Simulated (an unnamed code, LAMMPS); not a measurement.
# Liquid mixture of diglyme and H2O at 300 K (72 atoms): atom by atom

3 diglyme, 1 H2O placed at random, at 0.942 g/cm³; overlaps pushed apart, then 10 ps at 450 K with MMFF94 bonds, angles, torsions, charges and radii (Halgren, J. Comput. Chem. 17, 490 (1996)) in harmonic and 12-6 forms; SPC/E water (Berendsen, Grigera and Straatsma, J. Phys. Chem. 91, 6269 (1987)). Snapshot after 20 ps at 300 K and fixed volume.

This is the geometry as built. Method: Kohn-Sham DFT, PBE+D3(BJ), PAW (set soft_2), plane waves (unnamed code); cutoff 420 eV, Γ point, fermi-dirac smearing of 0.05 eV; density 0.942 g/cm³.

Cell vectors (Å):

```
9.050 0.000 0.000
0.000 9.050 0.000
0.000 0.000 9.050
```

Positions (Å):

```
1 C 2.790 5.310 2.280
2 O 2.480 6.707 2.733
3 C 1.080 6.960 3.023
4 C 0.564 6.413 4.401
5 O 0.491 5.038 4.466
6 C 0.705 4.621 5.796
7 C 8.602 4.951 6.783
8 O 0.149 4.686 8.107
9 C 8.124 4.819 0.022
10 H 2.542 4.605 3.071
11 H 3.908 5.285 2.141
12 H 2.244 5.125 1.356
13 H 0.395 6.483 2.265
14 H 1.039 8.079 3.037
15 H 8.643 6.824 4.610
16 H 1.222 6.750 5.189
17 H 0.850 3.519 5.768
18 H 1.684 4.987 6.269
19 H 7.722 4.303 6.647
20 H 8.323 6.018 6.750
21 H 8.480 4.935 1.044
22 H 7.320 5.569 8.813
23 H 7.577 3.860 9.041
24 C 4.448 0.140 4.926
25 O 4.936 1.251 5.589
26 C 4.064 1.511 6.610
27 C 4.513 2.661 7.434
28 O 4.364 3.843 6.705
29 C 4.770 4.885 7.545
30 C 4.761 6.146 6.753
31 O 5.943 6.380 5.943
32 C 5.905 5.784 4.630
33 H 5.282 8.505 4.886
34 H 4.127 0.304 3.906
35 H 3.488 8.833 5.357
36 H 4.023 0.568 7.216
37 H 3.060 1.663 6.348
38 H 4.036 2.663 8.394
39 H 5.606 2.495 7.636
40 H 5.797 4.638 7.872
41 H 4.072 5.003 8.351
42 H 3.851 6.190 6.136
43 H 4.738 7.061 7.422
44 H 6.111 4.662 4.682
45 H 6.548 6.212 3.830
46 H 4.938 5.963 4.216
47 C 6.045 2.496 2.514
48 O 7.023 2.204 1.530
49 C 8.289 1.954 2.154
50 C 0.259 1.582 1.058
51 O 0.288 0.120 0.774
52 C 8.090 8.599 0.271
53 C 7.610 0.292 8.042
54 O 8.692 0.180 7.112
55 C 8.455 0.977 5.902
56 H 5.746 3.522 2.222
57 H 5.243 1.817 2.488
58 H 6.520 2.603 3.478
59 H 8.569 2.812 2.733
60 H 8.188 1.113 2.884
61 H 1.298 1.808 1.354
62 H 0.087 2.153 0.197
63 H 7.418 8.629 1.044
64 H 8.365 7.564 0.033
65 H 7.331 1.307 8.108
66 H 6.820 8.760 7.645
67 H 8.261 1.992 6.158
68 H 0.318 0.925 5.337
69 H 7.528 0.676 5.353
70 O 2.745 8.254 0.232
71 H 1.763 8.370 0.084
72 H 2.906 7.927 1.163
```

**Question.** What force acts on each atom, and what charge does it carry?

Columns: atom, q, fx, fy, fz (forces in eV/Å, q the Löwdin charge in e).

```
1 -0.24 0.633 1.666 0.703
2 -0.35 -0.176 -1.255 -0.127
3 -0.04 -0.093 -0.645 0.667
4 -0.07 1.019 1.594 -1.227
5 -0.33 0.322 -1.366 0.055
6 -0.05 0.387 -1.148 1.159
7 -0.06 1.729 -0.192 0.625
8 -0.36 -1.277 0.948 -0.134
9 -0.23 -0.779 -0.923 -0.920
10 0.20 -0.236 -0.212 0.099
11 0.19 -0.964 0.114 -0.135
12 0.20 -0.024 -0.200 -0.279
13 0.15 0.605 0.656 0.033
14 0.20 -0.424 -0.807 -0.176
15 0.18 -0.846 0.734 -0.030
16 0.17 0.555 0.542 0.455
17 0.19 -0.213 0.336 -0.074
18 0.16 -0.987 0.083 -0.728
19 0.16 0.001 0.102 -0.144
20 0.18 -0.169 -0.222 -0.122
21 0.19 0.410 0.265 0.050
22 0.15 1.088 -0.033 0.157
23 0.17 -0.098 0.045 0.270
24 -0.23 -0.479 -0.973 -0.944
25 -0.33 0.458 1.128 -1.161
26 -0.05 0.557 -0.980 2.872
27 -0.05 1.721 -1.018 -0.783
28 -0.33 -0.545 -0.244 -0.132
29 -0.06 0.862 0.458 -1.069
30 -0.04 0.631 2.049 -0.016
31 -0.36 0.275 -0.092 -0.738
32 -0.24 0.270 -1.340 0.438
33 0.20 -0.094 -1.073 0.109
34 0.18 0.103 0.696 -0.909
35 0.17 0.738 -0.522 0.326
36 0.17 -0.100 0.638 0.408
37 0.18 -1.892 0.469 -1.127
38 0.18 -0.782 0.184 0.880
39 0.14 -0.323 0.151 0.104
40 0.15 -0.232 0.335 0.458
41 0.18 -0.459 0.019 1.092
42 0.17 -0.032 -0.015 -0.132
43 0.20 -0.099 -0.966 -0.369
44 0.16 -0.282 1.117 -0.094
45 0.19 0.500 0.298 1.054
46 0.19 -1.336 -0.218 -0.338
47 -0.23 1.157 2.409 -0.929
48 -0.35 0.673 -0.905 0.020
49 -0.08 -0.066 -1.416 -0.904
50 -0.08 0.264 -1.950 1.825
51 -0.35 -0.524 1.112 0.065
52 -0.08 2.420 1.573 -2.128
53 -0.08 1.876 -2.142 0.159
54 -0.36 0.090 0.709 -1.214
55 -0.24 -0.759 -1.523 1.151
56 0.18 -0.714 -0.172 0.391
57 0.22 -1.212 -1.065 0.108
58 0.18 -0.121 -0.281 0.764
59 0.19 0.566 0.960 0.371
60 0.16 0.128 0.148 -0.305
61 0.22 -0.195 -0.175 0.215
62 0.21 -0.476 0.804 -1.678
63 0.21 -2.248 0.019 1.865
64 0.20 -0.125 0.059 -0.148
65 0.18 -0.488 1.415 0.727
66 0.20 -1.570 -0.577 -0.444
67 0.18 -0.036 1.338 0.510
68 0.21 0.395 -0.204 -0.567
69 0.17 0.620 -0.333 0.085
70 -0.75 0.250 -0.273 0.195
71 0.39 0.965 0.069 0.783
72 0.38 -0.793 0.216 -1.024
```

The force components of 0.85 eV/Å r.m.s. hold both thermal displacement and the mismatch between the potential that made the cell and DFT, above all in bond lengths inside molecules. The network of contacts between molecules at the start is that of the classical potential that made the cell, and needn't be the one that DFT or experiment would give. The density was typed from a rule of thumb and may lie off the real one at this temperature. Only the Γ point is sampled, in a cell whose shortest periodic width is 9 Å. The Löwdin charges lack the electrons that the projection spills, 0.033 e an atom on average.

The r.m.s. force component is 0.855 eV/Å; the longest force, 3.59 eV/Å, acts on C52.

Run time: 4.1 s on 4 threads of Arm Neoverse V2, shared host (unnamed code, SCF and DOS, PBE+D3(BJ), H22C9O5, 72 atoms, k-mesh 1×1×1, cutoff 420 eV).

[Logs are printed without paths, hosts, clocks, repeated set-up lines and the standing remarks that a program may print on its own settings, such as how far it seeks lower states.]

[Hosts, paths, dates, database ids (printed as entryN), source tags and the programs' standing remarks are cut or masked in the printed files.]

[The MMFF94 radii named for the starting cell were scaled by 0.96; in molecules described by MMFF94, hydrogen bound to N, O or S took a small fixed 12-6 site in their place.]
